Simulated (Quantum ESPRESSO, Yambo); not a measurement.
# SnS (Pnma): a self-consistent loop beyond G0W0, cycle by cycle, part 2 of 2

Aim: iterate the self-energy on SnS (Pnma) and follow the gap from cycle to cycle.

Quantum ESPRESSO 7.5 and Yambo 5.3.0; PBE and many-body steps on it, plane waves. Known limits of the many-body steps: not at the basis limit; no spin-orbit coupling; coarse k mesh.

So far. Step 4 (G0W0): The gap on the mesh goes from 1.03 eV to 1.25 eV, a correction of +0.22 eV. Step 5 (evGW0, cycle 1): Against G0W0 in Yambo (1×4×4 mesh, 188 bands, screening to 88.4 eV, Godby-Needs plasmon pole), the gap moves by +0.039 eV.

### 6. evGW0, cycle 2

Level of this step: evGW0 on PBE, plane waves, norm-conserving pseudopotentials (Yambo).

The corrected levels of the last cycle go back in.

gw4.in

```
HF_and_locXC
gw0
dyson
ppa
em1d
rim_cut
RandQpts= 1000000
RandGvec= 1 RL
EXXRLvcs= 84 Ry
VXCRLvcs= 336 Ry
Chimod= "HARTREE"
% BndsRnXp
 1 | 188 |
%
NGsBlkXp= 6.5 Ry
% LongDrXp
 1 | 1 | 1 |
%
% GbndRnge
 1 | 188 |
%
DysSolver= "n"
ExtendOut
PPAPntXp= 27.21138 eV
% QPkrange
 1 | 10 | 52 | 61 |
%
GfnQPdb= "E < ./gw3_fix/ndb.QP"
```

Started as:

```
$ OMP_NUM_THREADS=2 mpirun -n 4 yambo -F gw4.in -J gw4,gw1_W -C gw4 > gw4.log
```

What it wrote:

```text
 Yambo, version 5.3.0

 [02] CORE Variables Setup
 =========================

  [... cell, symmetries and grids as in the set-up ...]

  [02.05] Energies & Occupations
  ==============================

  [X] === General ===
  [X] Electronic Temperature                        :  0.000000  0.000000 [eV K]
  [X] Bosonic    Temperature                        :  0.000000  0.000000 [eV K]
  [X] Finite Temperature mode                       : no
  [X] El. density                                   :  0.57872E+24 [cm-3]
[...]
Sx RL components                                 :  16895

   QP @ state[ 1 ] K range                          :   1  10
   QP @ state[ 1 ] b range                          :   52   61
   GF energies kind                                 : Perdew, Burke & Ernzerhof(X)+Perdew, Burke & Ernzerhof(C)+ E < ./gw2/ndb.QP + @E Fit+ E < ./gw3_fix/
   GF WF`s kind                                     : Perdew, Burke & Ernzerhof(X)+Perdew, Burke & Ernzerhof(C)
   Xs energies kind                                 : Perdew, Burke & Ernzerhof(X)+Perdew, Burke & Ernzerhof(C)
   Xs WF`s kind                                     : Perdew, Burke & Ernzerhof(X)+Perdew, Burke & Ernzerhof(C)

 [13] Game Over & Game summary
```

Numbers from this step:

```yaml
quasiparticle_gap_on_the_mesh: 1.291 eV
gap_of_the_density_functional_on_the_mesh: 1.029 eV
k_of_the_valence_top: 0, 0, -0.5
k_of_the_conduction_bottom: 0, 0, 0
least_direct_quasiparticle_gap_on_the_computed_points: 1.672 eV
```

Against the cycle before, the gap moves by +0.006 eV.

The program's own table gives 1.340 eV, which is too large where the input levels are shifted: this version takes Σc at the unshifted level E₀, yet steps from the shifted one. The value above is the Newton step from E₀, E₀ + Z(Σc + Σx − Vxc), rebuilt from the printed columns.

### 7. evGW, cycle 1

This step: evGW on PBE, plane waves, norm-conserving pseudopotentials.

gw5.in, as its differences from gw4.in of step 6:

```diff
@@ -27,2 +27,3 @@
 %
-GfnQPdb= "E < ./gw3_fix/ndb.QP"
+GfnQPdb= "E < ./gw2/ndb.QP"
+XfnQPdb= "E < ./gw2/ndb.QP"
```

Started as:

```
$ OMP_NUM_THREADS=2 mpirun -n 4 yambo -F gw5.in -J gw5 -C gw5 > gw5.log
```

What it wrote:

```text
 Yambo, version 5.3.0

 [02] CORE Variables Setup
 =========================

  [... cell, symmetries and grids as in the set-up ...]

  [02.05] Energies & Occupations
  ==============================

  [X] === General ===
  [X] Electronic Temperature                        :  0.000000  0.000000 [eV K]
  [X] Bosonic    Temperature                        :  0.000000  0.000000 [eV K]
  [X] Finite Temperature mode                       : no
  [X] El. density                                   :  0.57872E+24 [cm-3]
[...]
Sx RL components                                 :  16895

   QP @ state[ 1 ] K range                          :   1  10
   QP @ state[ 1 ] b range                          :   52   61
   GF energies kind                                 : Perdew, Burke & Ernzerhof(X)+Perdew, Burke & Ernzerhof(C)+ E < ./gw2/ndb.QP + @E Fit
   GF WF`s kind                                     : Perdew, Burke & Ernzerhof(X)+Perdew, Burke & Ernzerhof(C)
   Xs energies kind                                 : Perdew, Burke & Ernzerhof(X)+Perdew, Burke & Ernzerhof(C)
   Xs WF`s kind                                     : Perdew, Burke & Ernzerhof(X)+Perdew, Burke & Ernzerhof(C)

 [15] Game Over & Game summary
```

Numbers from this step:

* quasiparticle gap on the mesh: 1.338 eV
* gap of the density functional on the mesh: 1.029 eV
* k of the valence top: 0, 0, -0.5
* k of the conduction bottom: 0, 0, 0
* least direct quasiparticle gap on the computed points: 1.722 eV

Against G0W0 in Yambo (1×4×4 mesh, 188 bands, screening to 88.4 eV, Godby-Needs plasmon pole), the gap moves by +0.092 eV.

The program's own table gives 1.378 eV, which is too large where the input levels are shifted: this version takes Σc at the unshifted level E₀, yet steps from the shifted one. The value above is the Newton step from E₀, E₀ + Z(Σc + Σx − Vxc), rebuilt from the printed columns.

### 8. evGW, cycle 2

gw6.in, as its differences from gw5.in of step 7:

```diff
@@ -27,3 +27,3 @@
 %
-GfnQPdb= "E < ./gw2/ndb.QP"
-XfnQPdb= "E < ./gw2/ndb.QP"
+GfnQPdb= "E < ./gw5_fix/ndb.QP"
+XfnQPdb= "E < ./gw5_fix/ndb.QP"
```

Started as:

```
$ OMP_NUM_THREADS=2 mpirun -n 4 yambo -F gw6.in -J gw6 -C gw6 > gw6.log
```

What it wrote:

```text
 Yambo, version 5.3.0

 [02] CORE Variables Setup
 =========================

  [... cell, symmetries and grids as in the set-up ...]

  [02.05] Energies & Occupations
  ==============================

  [X] === General ===
  [X] Electronic Temperature                        :  0.000000  0.000000 [eV K]
  [X] Bosonic    Temperature                        :  0.000000  0.000000 [eV K]
  [X] Finite Temperature mode                       : no
  [X] El. density                                   :  0.57872E+24 [cm-3]
[...]
Sx RL components                                 :  16895

   QP @ state[ 1 ] K range                          :   1  10
   QP @ state[ 1 ] b range                          :   52   61
   GF energies kind                                 : Perdew, Burke & Ernzerhof(X)+Perdew, Burke & Ernzerhof(C)+ E < ./gw2/ndb.QP + @E Fit+ E < ./gw5_fix/
   GF WF`s kind                                     : Perdew, Burke & Ernzerhof(X)+Perdew, Burke & Ernzerhof(C)
   Xs energies kind                                 : Perdew, Burke & Ernzerhof(X)+Perdew, Burke & Ernzerhof(C)
   Xs WF`s kind                                     : Perdew, Burke & Ernzerhof(X)+Perdew, Burke & Ernzerhof(C)

 [15] Game Over & Game summary
```

Numbers from this step:

```
quasiparticle gap on the mesh                         : 1.367 eV
gap of the density functional on the mesh             : 1.029 eV
k of the valence top                                  : 0, 0, -0.5
k of the conduction bottom                            : 0, 0, 0
least direct quasiparticle gap on the computed points : 1.754 eV
```

Against the cycle before, the gap moves by +0.029 eV.

The program's own table gives 1.422 eV, which is too large where the input levels are shifted: this version takes Σc at the unshifted level E₀, yet steps from the shifted one. The value above is the Newton step from E₀, E₀ + Z(Σc + Σx − Vxc), rebuilt from the printed columns.

### 9. evGW, cycle 3

gw7.in, as its differences from gw6.in of step 8:

```diff
@@ -27,3 +27,3 @@
 %
-GfnQPdb= "E < ./gw5_fix/ndb.QP"
-XfnQPdb= "E < ./gw5_fix/ndb.QP"
+GfnQPdb= "E < ./gw6_fix/ndb.QP"
+XfnQPdb= "E < ./gw6_fix/ndb.QP"
```

Started as:

```
$ OMP_NUM_THREADS=2 mpirun -n 4 yambo -F gw7.in -J gw7 -C gw7 > gw7.log
```

What it wrote:

```text
 Yambo, version 5.3.0

 [02] CORE Variables Setup
 =========================

  [... cell, symmetries and grids as in the set-up ...]

  [02.05] Energies & Occupations
  ==============================

  [X] === General ===
  [X] Electronic Temperature                        :  0.000000  0.000000 [eV K]
  [X] Bosonic    Temperature                        :  0.000000  0.000000 [eV K]
  [X] Finite Temperature mode                       : no
  [X] El. density                                   :  0.57872E+24 [cm-3]
[...]
Sx RL components                                 :  16895

   QP @ state[ 1 ] K range                          :   1  10
   QP @ state[ 1 ] b range                          :   52   61
   GF energies kind                                 : Perdew, Burke & Ernzerhof(X)+Perdew, Burke & Ernzerhof(C)+ E < ./gw2/ndb.QP + @E Fit+ E < ./gw5_fix/
   GF WF`s kind                                     : Perdew, Burke & Ernzerhof(X)+Perdew, Burke & Ernzerhof(C)
   Xs energies kind                                 : Perdew, Burke & Ernzerhof(X)+Perdew, Burke & Ernzerhof(C)
   Xs WF`s kind                                     : Perdew, Burke & Ernzerhof(X)+Perdew, Burke & Ernzerhof(C)

 [15] Game Over & Game summary
```

This step gave:

| Property | Result |
| --- | --- |
| quasiparticle gap on the mesh | 1.376 eV |
| gap of the density functional on the mesh | 1.029 eV |
| k of the valence top | 0, 0, -0.5 |
| k of the conduction bottom | 0, 0, 0 |
| least direct quasiparticle gap on the computed points | 1.763 eV |

Against the cycle before, the gap moves by +0.009 eV.

The program's own table gives 1.436 eV, which is too large where the input levels are shifted: this version takes Σc at the unshifted level E₀, yet steps from the shifted one. The value above is the Newton step from E₀, E₀ + Z(Σc + Σx − Vxc), rebuilt from the printed columns.

### 10. Side by side

```tsv
run	mesh	bands	screening cutoff (eV)	DFT gap (eV)	gap on the mesh (eV)	direct (eV)
G0W0	1×4×4	188	88.4	1.029	1.246	1.625
evGW0, cycle 1	1×4×4	188	88.4	1.029	1.285	1.665
evGW0, cycle 2	1×4×4	188	88.4	1.029	1.291	1.672
evGW, cycle 1	1×4×4	188	88.4	1.029	1.338	1.722
evGW, cycle 2	1×4×4	188	88.4	1.029	1.367	1.754
evGW, cycle 3	1×4×4	188	88.4	1.029	1.376	1.763
```

### 11. Outcome

```yaml
g0w0: 1.246 eV
evgw0_cycle_1: 1.285 eV
evgw0_cycle_2: 1.291 eV
evgw_cycle_1: 1.338 eV
evgw_cycle_2: 1.367 eV
evgw_cycle_3: 1.376 eV
known_limits: not at the basis limit; no spin-orbit coupling; coarse k mesh
```

evGW0 ends at 1.29 eV, +0.05 eV from G0W0, after 2 cycles; the last moved the gap by 0.006 eV. evGW ends at 1.38 eV, +0.13 eV from G0W0, after 3 cycles; the last moved the gap by 0.009 eV. Against experiment, by evGW, cycle 3: the direct gap of 1.76 eV lies +0.37 eV from the measured 1.39 eV (direct, 27 K, 2020); the gap of 1.38 eV lies +0.31 eV from the measured 1.07 eV (kind not stated, quoted 2023); the gap of 1.38 eV lies +0.29 eV from the measured 1.09 eV (indirect, 300 K, 2024); the direct gap of 1.76 eV lies +0.48 eV from the measured 1.28 eV (direct, 300 K, 2018); the gap of 1.38 eV lies +0.33 eV from the measured 1.05 eV (indirect, 2018). An exciton line or allowed optical edge lies below the quasiparticle gap by the binding energy; a forbidden edge can push the onset above it. These are gaps on the mesh, at modest bands and cutoff. The calculation has static nuclei and no excitons; a measured gap holds zero-point and thermal motion, which mostly lowers it. Bands and cutoff are finite, so the gap is not at the basis limit. The miss can reach some tenths of an eV and take either sign; the mesh is an error of its own. A denser mesh or path gives a starting gap of 0.77 eV: the GW mesh misses a band edge, so its gaps are not the fundamental one. The 1×4×4 mesh is coarse for this cell, which bears on the long-range parts of exchange and screening. The many-body steps are scalar-relativistic: spin-orbit coupling is not in them.

[Paths, hosts, dates, memory and timing lines, banners, echoed tables and standing remarks are left out of the program output.]

[Logs are printed without paths, hosts, clocks, repeated set-up lines and the standing remarks that a program may print on its own settings, such as how far it seeks lower states.]

[Runs of the session that timed out or met a known fault of the program may be left out.]

[Hosts, paths, dates, database ids (printed as entryN), source tags and the programs' standing remarks are cut or masked in the printed files.]
